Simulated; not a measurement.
# Kohn anomalies in NiTe2 (P-3m1)

Does NiTe2 (P-3m1) have a Kohn anomaly or a soft branch that a wide smearing hides? The first relaxation steps of the session are not shown, so no cell shown is the starting entry, unless a step says so.

Method: DFT PBEsol, scalar-relativistic, plane waves, PAW; PAW set soft_1.

### Step 1. The cell after earlier relaxation steps

It takes space group P-3m1 (No. 164, trigonal). The conventional cell has a = 3.837 Å, b = 3.837 Å, c = 5.132 Å, α = 90.00°, β = 90.00°, γ = 120.00°. Nearest to Ni lie 6 Te at 2.56 Å. Nearest to Te lie 3 Ni at 2.56 Å. Farther neighbours and most contacts between anions are not listed.

### Step 2. Tight relaxation

Residual forces and stress shift phonon frequencies, so the cell is relaxed again, with tight thresholds and the mesh and smearing of this input. Earlier relaxation steps are not shown.

File input.yaml:

```yaml
crystal:
  lattice:
    - [3.8367922834, 0.0, 0.0]
    - [-1.9183961417, 3.3227595865, 0.0]
    - [0.0, 0.0, 5.132054165]
  atoms:
    - { symbol: Ni, position: [0.0, 0.0, 0.0] }
    - { symbol: Te, position: [0.3333333333, 0.6666666667, 0.2515129365] }
    - { symbol: Te, position: [0.6666666667, 0.3333333333, 0.7484870635] }
kpoints:
  mp_grid: { grid: [9, 9, 6] }
hamiltonian:
  xc: pbesol
  pseudopotentials: { kind: paw, paw: { folder: soft_1 }, xc_functional: pbe }
scf:
  occupations: { method: methfessel_paxton, width: 0.2 }
output:
  forces: true
  stress: true
  eigenvalues: true
relax:
  adjacent_minimum: "off"
  f_tol: 0.001
  max_steps: 60
  cell: { stress_tol: 0.01 }
```

On the command line:

```
$ dft run input.yaml --threads 4 --pin off --max-ram 12288MiB --backend cpu --events-out ev --progress --plain --runs-dir out
```

Numbers of over 12 decimals in the logs are rounded to 6 here.

Log:

```text
[the first part of the log is left out]
  E_paw        = -10808.826160  (= ΣΔE_a)
  E_vpaw       = -1388.639007  (= ΣTr[D̂ρ^β])
  E_aug_tail   = 0.001086  (compensation charges beyond the density's cutoff)
  E_ewald      = -5833.718591
  E_core_change = 0.946912  (= ΣΔE_core)
  E_smearing   = 0.000209  (= −TS)
  E_closure    = 0.000000  (closes the sum)
  Σ components = -19608.960487   (vs F -19608.960487, Δ=0.00e0)
--- Forces (eV/Å), atoms counted from 1 ---
  atom   1  Ni     0.00000000     0.00000000     0.00000000
  atom   2  Te    -0.00000000     0.00000000     0.00004441
  atom   3  Te     0.00000000    -0.00000000    -0.00004441
  max |Σ_I F_I| component: 1.85e-17 eV/Å
--- Stress (GPa, compression-positive) ---
        0.001256      -0.000000      -0.000000
       -0.000000       0.001256      -0.000000
       -0.000000      -0.000000      -0.001462
  P = ⅓ Tr σ = 0.0003 GPa (0.003 kbar)
--- Band table (eV; the first three rows and the last of 62) ---
  k-point 0: bands = ["-90.3453", "-50.9203", "-50.9203", "-50.8674", "-24.3642", "-24.3642", "-24.3608", "-24.3557", "-24.3350", "-24.3350", "-24.3198", "-24.3198", "-24.3190", "-24.3190", "-1.2228", "2.4935", "6.5635", "9.0969", "9.0969", "10.6584", "10.6584", "11.1746", "13.1474", "13.1474", "13.7627", "13.7627", "15.4417", "16.2330", "18.3934", "19.3411"]
  k-point 1: bands = ["-90.3453", "-50.9203", "-50.9203", "-50.8674", "-24.3628", "-24.3628", "-24.3605", "-24.3560", "-24.3381", "-24.3381", "-24.3202", "-24.3202", "-24.3170", "-24.3170", "-1.0849", "1.9903", "7.2640", "9.1271", "9.1271", "10.6532", "10.6532", "11.1791", "12.9263", "12.9263", "14.0307", "14.0307", "14.7175", "16.4226", "18.6411", "18.9679"]
  k-point 2: bands = ["-90.3453", "-50.9203", "-50.9203", "-50.8674", "-24.3595", "-24.3588", "-24.3588", "-24.3569", "-24.3447", "-24.3447", "-24.3197", "-24.3197", "-24.3148", "-24.3148", "-0.6899", "1.0616", "8.7183", "9.1900", "9.1900", "10.6443", "10.6443", "11.1827", "12.6449", "12.6449", "13.2471", "14.4224", "14.4224", "16.9723", "18.4001", "18.4001"]
  k-point 61: bands = ["-90.3453", "-50.9208", "-50.9208", "-50.8674", "-24.3641", "-24.3641", "-24.3516", "-24.3514", "-24.3410", "-24.3410", "-24.3162", "-24.3154", "-24.3154", "-24.3141", "1.6337", "1.6337", "7.1346", "7.1346", "7.5980", "8.7782", "10.3088", "10.3088", "10.8116", "11.0908", "11.0908", "15.2473", "15.2473", "19.9844", "19.9844", "20.3157"]
--- Relaxed structure (5 steps of the walk, 5 accepted, 1 SCFs on fresh bases) ---
  F+E_penalty+E_count = -19608.96048719 eV   max|allowed force component| = 4.441e-5 eV/Å   (the final SCF, on the basis selected at the relaxed cell)
  cell:  # Å, volume = 65.4186 Å³
    - [3.835883, 0.0, 0]
    - [-1.917942, 3.321972, 0]
    - [0, 0, 5.133807]
  atoms:
    - { symbol: Ni, position: [0, 0, 0.0] }
    - { symbol: Te, position: [0.333333, 0.666667, 0.251437] }
    - { symbol: Te, position: [0.666667, 0.333333, 0.748563] }
```

The job ended after 8.1 s (4 threads of Intel Xeon Platinum 8488C (Sapphire Rapids), shared host; peak memory 0.53 GiB; 29 s of CPU time).

This run has no spin polarisation, although Ni can carry a moment.

Little changed from the start: no atom moved by 0.005 Å and no cell edge by 0.1 %.

This step gave:

- pressure: 3.50e-4 GPa
- volume per atom: 21.81 Å³/atom
- metallic on mesh: yes
- gap on the k-mesh: 0 eV

The largest force is now 4.4e-5 eV/Å and the largest stress component 0.0015 GPa, small enough for phonons.

### Step 3. Wavevectors along a line: Fermi–Dirac smearing of 0.1 eV

The smearing blurs the Fermi surface that screens the phonons; a Fermi–Dirac width is an electronic temperature.

File input.yaml:

```yaml
crystal:
  lattice:
    - [3.835883275, 0.0, 0.0]
    - [-1.9179416375, 3.3219723621, 0.0]
    - [0.0, 0.0, 5.1338068861]
  atoms:
    - { symbol: Ni, position: [0.0, 0.0, 0.0] }
    - { symbol: Te, position: [0.3333333333, 0.6666666667, 0.2514370176] }
    - { symbol: Te, position: [0.6666666667, 0.3333333333, 0.7485629824] }
kpoints:
  mp_grid: { grid: [12, 12, 9] }
hamiltonian:
  xc: pbesol
  pseudopotentials: { kind: paw, paw: { folder: soft_1 }, xc_functional: pbe }
scf:
  occupations: { method: fermi_dirac, width: 0.1 }
output:
  eigenvalues: true
phonons:
  method: dfpt
  qpoints:
    - [0, 0, 0]
    - [0.083333333, 0.0, 0.0]
    - [0.166666667, 0.0, 0.0]
    - [0.25, 0.0, 0.0]
    - [0.333333333, 0.0, 0.0]
    - [0.416666667, 0.0, 0.0]
    - [0.5, 0.0, 0.0]
```

Log:

```text
The run solves and reports these wavevectors of phonons.qpoints, in the list's order, at another value: [0.083333333, 0.0, 0.0] as [0.083333, 0.0, 0.0], [0.166666667, 0.0, 0.0] as [0.166667, 0.0, 0.0], [0.333333333, 0.0, 0.0] as [0.333333, 0.0, 0.0], [0.416666667, 0.0, 0.0] as [0.416667, 0.0, 0.0].
[...]
Crystal: 3 atoms, lattice volume = 65.419 Å³
Basis set: ecut = 420 eV, 1277 PW (Γ), exchange–correlation on 54×54×72 points (8 copies of the dense FFT grid, shifted against one another)
Bands: 30, of which v1, the nominal top of the filled ones, is band 25 counted from 1 (24 counted from 0)
Symmetry: 12 space group operations
k-points: 143 of 1296
[...]
SCF iter   1: F=—  HF=-19612.837261 eV  |F-HF|=—  |Δ(HF+E_count)|=         —  Δρ=1.90e-1  dr2=2.49e1  ethr=3.10e-3  ⟨swp⟩=7.2  Hψ=19654  notcnv=0
[...]
SCF iter  17: F=-19608.991814 eV  HF=-19608.991814 eV  |F-HF|=7.28e-12  |Δ(HF+E_count)|=  3.64e-12  Δρ=2.91e-8  dr2=6.27e-13  ethr=1.00e-12  ⟨swp⟩=6.2  Hψ=18987  notcnv=0
SCF 1 converged in 17 iterations: F = -19608.991814 eV  dr2 = 6.27e-13
[...]
NSCF: frozen V_eff on 143 k-points
[...]
DFPT response loops at q = (0, 0, 0) (fractional): preconditioner auto → Kerker (q_TF=auto, 2.609 Å⁻¹) (partly filled bands, converged f_vac=0.008); β = 1.00, the filter's whole step (`scf.mixing.beta` (0.50) is not read by the response loops under this deck's `scf.mixing.preconditioner`; to damp them name `kerker` or `kerker_dos`, under which they read `scf.mixing.beta`, and type it under 1.00, their step now; both keys bind the ground state too); Broyden in place of MSR1
[...]
SCF converged after 17 iterations
Free energy (F): -19608.991814 eV
[...]
Internal energy: -19608.939255 eV  (E = F + TS)
E sigma→0 (E₀):  -19608.965534 eV
Entropy (-TS):   -0.052559 eV (-17.520 meV/atom)
Fermi energy:    12.899218 eV
[...]
--- Band table (eV; the first three rows and the last of 143) ---
  k-point 0: bands = [... 21 lower, 11.1797, 13.1469, 13.1469, 13.7633, 13.7633, 15.4393, 16.2325, 18.3943, ... 1 higher]
  k-point 1: bands = [... 21 lower, 11.1819, 13.0286, 13.0286, 13.9029, 13.9029, 15.0930, 16.3154, 18.5227, ... 1 higher]
  k-point 2: bands = [... 21 lower, 11.1863, 12.8217, 12.8217, 14.1684, 14.1684, 14.2585, 16.5710, 18.7627, ... 1 higher]
  k-point 142: bands = [... 21 lower, 10.3020, 10.8164, 11.0977, 11.0977, 15.1366, 15.1366, 19.9094, 20.0975, ... 1 higher]
--- Phonons (Γ-DFPT): 4 representative perturbations + reference (Σ response iterations 14) ---
  ASR residual: 1.198e-4 → 0.000e0 eV/Å²; symmetrization residual: 3.339e-6 eV/Å²
  ASR residual per site (eV/Å²): 1.20e-4 4.69e-5 4.69e-5
  Γ frequencies (cm⁻¹): 0.00 0.00 0.00 88.13 88.13 146.19 208.38 223.87 223.87
  non-analytic LO–TO correction: not included (Born effective charges unavailable; polar crystals: no LO–TO splitting at Γ)
--- Phonons (arbitrary-q DFPT): 7 explicit q-points ---
  q = [0, 0, 0] (of the zone-centre solve; hermiticity 7.59e-7, symmetrization 4.16e-12): 0.00 0.00 0.00 88.13 88.13 146.19 208.38 223.87 223.87
  q = [0.083333, 0, 0] (4 solved perturbations in 3996 linear systems a pass and spin channel, the states on 1296 of 1296 k-point pairs; hermiticity 5.34e-7, symmetrization 5.50e-11): 15.42 19.60 34.85 87.95 91.37 144.76 206.67 222.86 223.42
[...]
sum rule: each row above includes the acoustic sum rule's correction from the zone centre's row sums; it moved no ω² by more than (0.75 cm⁻¹)²
```

Run time: 14 min. Hardware: 4 threads; peak memory 5.9 GiB; 55 min of CPU time.

The column dr2 measures how far the density is from self-consistency, as an energy; F and HF (Harris–Foulkes) agree once it is small.

Each wavevector solved by linear response. Table of frequency by |q| along the line; 7 of 9 lines:

| \|q\| along the line (Å⁻¹) | mode 1 (cm⁻¹) | mode 2 (cm⁻¹) | mode 3 (cm⁻¹) | mode 4 (cm⁻¹) | mode 5 (cm⁻¹) | mode 6 (cm⁻¹) | mode 7 (cm⁻¹) |
| --- | --- | --- | --- | --- | --- | --- | --- |
| 0.000 | 0 | 0 | 0 | 88.1 | 88.1 | 146 | 208 |
| 0.158 | 15.4 | 19.6 | 34.9 | 88.0 | 91.4 | 145 | 207 |
| 0.315 | 31.8 | 38.0 | 67.0 | 91.6 | 106 | 142 | 203 |
| 0.473 | 48.3 | 54.8 | 91.3 | 97.5 | 117 | 139 | 201 |
| 0.630 | 64.0 | 69.2 | 102 | 102 | 122 | 138 | 200 |
| 0.788 | 78.5 | 80.0 | 99.9 | 102 | 121 | 139 | 199 |
| 0.946 | 84.3 | 88.8 | 93.1 | 101 | 118 | 141 | 199 |

### Step 4. Wavevectors along a line: Fermi–Dirac smearing of 0.25 eV

Each wavevector is solved by itself, so no interpolation smooths a dip of the branch.

input.yaml: that of step 3 with these lines changed.

```diff
@@ -15,3 +15,3 @@
 scf:
-  occupations: { method: fermi_dirac, width: 0.1 }
+  occupations: { method: fermi_dirac, width: 0.25 }
 output:
```

Wider smearing eases the sum over k-points of a metal but moves the result away from its zero-temperature value.

Log:

```text
band count auto-derived: 32 (N_el = 50.0; filled up to band 25; 30 by the electrons, moments and atoms)
[...]
Crystal: 3 atoms, lattice volume = 65.419 Å³
Basis set: ecut = 420 eV, 1277 PW (Γ), exchange–correlation on 54×54×72 points (8 copies of the dense FFT grid, shifted against one another)
Bands: 32, of which v1, the nominal top of the filled ones, is band 25 counted from 1 (24 counted from 0)
[... 1 set-up line as in the run before ...]
k-points: 143 of 1296
[...]
SCF iter   1: F=—  HF=-19612.963179 eV  |F-HF|=—  |Δ(HF+E_count)|=         —  Δρ=1.90e-1  dr2=2.49e1  ethr=3.10e-3  ⟨swp⟩=8.5  Hψ=22246  notcnv=0
[...]
SCF iter  16: F=-19609.131391 eV  HF=-19609.131391 eV  |F-HF|=0.00e0  |Δ(HF+E_count)|=  7.28e-12  Δρ=8.44e-8  dr2=5.84e-12  ethr=1.00e-12  ⟨swp⟩=7.0  Hψ=25509  notcnv=0
SCF 1 converged in 16 iterations: F = -19609.131391 eV  dr2 = 5.84e-12
[...]
WARN: eigensolver did not converge (k=0): 1 band(s) unlocked after 20 sweeps at ethr=2.17e-12 eV (storage-precision floor; scheduled 1.00e-12 eV) (lowest unlocked band 31, counted from 0; max residual 8.21e-5 eV among the unlocked bands, 8.21e-5 eV over every band; other slots of this pass that fall short are told together in one closing line; warning suppressed until the next SCF loop or pass starts)
WARN: eigensolver did not converge in 5 slots of this pass, the one above among them; of largest residual over every band (k=50): 1 band(s) unlocked (lowest unlocked band 31, counted from 0; max residual 4.71e-3 eV among the unlocked bands, 4.71e-3 eV over every band); of lowest unlocked band (k=0): band 31
[...]
SCF converged after 16 iterations
Free energy (F): -19609.131391 eV
[...]
Internal energy: -19608.792573 eV  (E = F + TS)
E sigma→0 (E₀):  -19608.961982 eV
Entropy (-TS):   -0.338819 eV (-112.940 meV/atom)
Fermi energy:    12.878207 eV
[...]
--- Band table (eV; the first three rows and the last of 143) ---
  k-point 0: bands = [... 21 lower, 11.1736, 13.1458, 13.1458, 13.7614, 13.7614, 15.4416, 16.2333, 18.3919, ... 3 higher]
  k-point 1: bands = [... 21 lower, 11.1758, 13.0277, 13.0277, 13.9009, 13.9009, 15.0953, 16.3159, 18.5203, ... 3 higher]
  k-point 2: bands = [... 21 lower, 11.1807, 12.8213, 12.8213, 14.1663, 14.1663, 14.2605, 16.5711, 18.7604, ... 3 higher]
  k-point 142: bands = [... 21 lower, 10.2957, 10.8094, 11.0879, 11.0879, 15.1370, 15.1370, 19.9074, 20.0976, ... 3 higher]
[...]
ASR residual: 7.868e-5 → 0.000e0 eV/Å²; symmetrization residual: 3.434e-6 eV/Å²
  ASR residual per site (eV/Å²): 2.29e-5 7.87e-5 7.87e-5
  Γ frequencies (cm⁻¹): 0.00 0.00 0.00 89.56 89.56 145.61 204.46 219.94 219.94
[...]
--- Phonons (arbitrary-q DFPT): 7 explicit q-points ---
[...]
```

Elapsed: 17 min, on 4 threads; peak memory 6.2 GiB; 66 min of CPU time.

Each wavevector solved by linear response. Table of frequency by |q| along the line; 7 of 9 lines:

| \|q\| along the line (Å⁻¹) | mode 1 (cm⁻¹) | mode 2 (cm⁻¹) | mode 3 (cm⁻¹) | mode 4 (cm⁻¹) | mode 5 (cm⁻¹) | mode 6 (cm⁻¹) | mode 7 (cm⁻¹) |
| --- | --- | --- | --- | --- | --- | --- | --- |
| 0.000 | 0 | 0 | 0 | 89.6 | 89.6 | 146 | 204 |
| 0.158 | 15.3 | 19.4 | 34.4 | 90.5 | 93.9 | 144 | 203 |
| 0.315 | 31.4 | 37.5 | 65.8 | 93.3 | 106 | 141 | 199 |
| 0.473 | 47.8 | 53.8 | 89.9 | 97.3 | 116 | 138 | 197 |
| 0.630 | 63.4 | 67.8 | 100 | 101 | 119 | 136 | 195 |
| 0.788 | 77.7 | 78.5 | 99.2 | 99.8 | 118 | 138 | 195 |
| 0.946 | 83.2 | 88.7 | 91.7 | 98.4 | 116 | 140 | 195 |

Against step 3 (now smearing width 0.25 eV), the free energy moves by -46.5 meV an atom.

### Step 5. Phonons along a line: Fermi–Dirac smearing of 0.04 eV

Each wavevector is solved by itself, so no interpolation smooths a dip of the branch.

input.yaml: that of step 4 with these lines changed.

```diff
@@ -15,3 +15,3 @@
 scf:
-  occupations: { method: fermi_dirac, width: 0.25 }
+  occupations: { method: fermi_dirac, width: 0.04 }
 output:
```

Narrower smearing comes nearer the zero-temperature value but asks more of the mesh.

Log:

```text
[...]
Crystal: 3 atoms, lattice volume = 65.419 Å³
Basis set: ecut = 420 eV, 1277 PW (Γ), exchange–correlation on 54×54×72 points (8 copies of the dense FFT grid, shifted against one another)
Bands: 30, of which v1, the nominal top of the filled ones, is band 25 counted from 1 (24 counted from 0)
[... 1 set-up line as in the run before ...]
k-points: 143 of 1296
[...]
SCF iter   1: F=—  HF=-19612.817980 eV  |F-HF|=—  |Δ(HF+E_count)|=         —  Δρ=1.90e-1  dr2=2.49e1  ethr=3.10e-3  ⟨swp⟩=7.8  Hψ=20191  notcnv=0
[...]
SCF iter  16: F=-19608.969570 eV  HF=-19608.969570 eV  |F-HF|=7.28e-12  |Δ(HF+E_count)|=  3.64e-12  Δρ=8.88e-8  dr2=8.38e-12  ethr=1.00e-12  ⟨swp⟩=6.7  Hψ=22141  notcnv=0
SCF 1 converged in 16 iterations: F = -19608.969570 eV  dr2 = 8.38e-12
[...]
SCF converged after 16 iterations
Free energy (F): -19608.969570 eV
[...]
Internal energy: -19608.960817 eV  (E = F + TS)
E sigma→0 (E₀):  -19608.965194 eV
Entropy (-TS):   -0.008754 eV (-2.918 meV/atom)
Fermi energy:    12.901450 eV
[...]
--- Band table (eV; the first three rows and the last of 143) ---
  k-point 0: bands = [... 21 lower, 11.1854, 13.1464, 13.1464, 13.7650, 13.7650, 15.4384, 16.2322, 18.3951, ... 1 higher]
  k-point 1: bands = [... 21 lower, 11.1874, 13.0281, 13.0281, 13.9045, 13.9045, 15.0921, 16.3152, 18.5236, ... 1 higher]
  k-point 2: bands = [... 21 lower, 11.1915, 12.8212, 12.8212, 14.1700, 14.1700, 14.2576, 16.5709, 18.7637, ... 1 higher]
  k-point 142: bands = [... 21 lower, 10.3067, 10.8225, 11.1033, 11.1033, 15.1371, 15.1371, 19.9097, 20.0972, ... 1 higher]
[...]
ASR residual: 4.262e-5 → 0.000e0 eV/Å²; symmetrization residual: 3.741e-6 eV/Å²
  ASR residual per site (eV/Å²): 3.35e-5 4.26e-5 4.26e-5
  Γ frequencies (cm⁻¹): 0.00 0.00 0.00 89.28 89.28 146.68 207.91 224.20 224.20
[...]
--- Phonons (arbitrary-q DFPT): 7 explicit q-points ---
[...]
```

Run time: 14 min. Hardware: 4 threads; peak memory 5.9 GiB; 54 min of CPU time.

Each wavevector solved by linear response. Frequency against |q| along the line; 7 of 9 lines:

| \|q\| along the line (Å⁻¹) | mode 1 (cm⁻¹) | mode 2 (cm⁻¹) | mode 3 (cm⁻¹) | mode 4 (cm⁻¹) | mode 5 (cm⁻¹) | mode 6 (cm⁻¹) | mode 7 (cm⁻¹) |
| --- | --- | --- | --- | --- | --- | --- | --- |
| 0.000 | 0 | 0 | 0 | 89.3 | 89.3 | 147 | 208 |
| 0.158 | 15.4 | 19.4 | 34.7 | 86.0 | 89.3 | 144 | 206 |
| 0.315 | 31.7 | 38.0 | 67.1 | 90.7 | 106 | 143 | 203 |
| 0.473 | 48.3 | 54.8 | 91.6 | 97.5 | 117 | 140 | 202 |
| 0.630 | 64.0 | 69.5 | 102 | 103 | 122 | 138 | 200 |
| 0.788 | 78.6 | 80.3 | 101 | 103 | 121 | 139 | 199 |
| 0.946 | 84.3 | 88.8 | 93.8 | 101 | 118 | 141 | 199 |

Against step 3 (now smearing width 0.04 eV), the free energy moves by +7.4 meV an atom.

### Step 6. Smearing and the soft branch

The lowest frequency by |q| along the line:

| \|q\| along the line (Å⁻¹) | fermi dirac 0.1 eV, k 12x12x9 (cm⁻¹) | fermi dirac 0.25 eV, k 12x12x9 (cm⁻¹) | fermi dirac 0.04 eV, k 12x12x9 (cm⁻¹) |
| --- | --- | --- | --- |
| 0.000 | 0 | 0 | 0 |
| 0.158 | 15.4 | 15.3 | 15.4 |
| 0.315 | 31.8 | 31.4 | 31.7 |
| 0.473 | 48.3 | 47.8 | 48.3 |
| 0.630 | 64.0 | 63.4 | 64.0 |
| 0.788 | 78.5 | 77.7 | 78.6 |
| 0.946 | 84.3 | 83.2 | 84.3 |

### Step 7. What came out

| Quantity | Value |
| --- | --- |
| phonon run of the rows without a label of their own | PBEsol, k 12×12×9 |
| lowest branch at the last solved point, Fermi–Dirac 0.1 eV | 84.3 cm⁻¹ at \|q\| = 0.946 Å⁻¹ |
| lowest branch at the last solved point, Fermi–Dirac 0.25 eV | 83.2 cm⁻¹ at \|q\| = 0.946 Å⁻¹ |
| lowest branch at the last solved point, Fermi–Dirac 0.04 eV | 84.3 cm⁻¹ at \|q\| = 0.946 Å⁻¹ |

**Reading.** No branch softens by more than 4 % of the top frequency as the smearing narrows, so no anomaly that hangs on the smearing shows at these points. The line holds 7 wavevectors, so a narrow dip between them would be missed. Between Fermi–Dirac 0.25 eV and Fermi–Dirac 0.04 eV the largest change, with modes counted by rank of frequency, is in mode 7 at |q| = 0.473 Å⁻¹, from 197 to 202 cm⁻¹. Where branches cross, a count by rank can hide a softening. At the narrowest width the k mesh may not resolve the Fermi surface, so part of the change can be mesh noise. The PAW files were made for PBE; under other functionals the run regenerates their frozen core.

[Logs are printed without paths, hosts, clocks, repeated set-up lines and the standing remarks that a program may print on its own settings, such as how far it seeks lower states.]

[Hosts, paths, dates, database ids (printed as entryN), source tags and the programs' standing remarks are cut or masked in the printed files.]
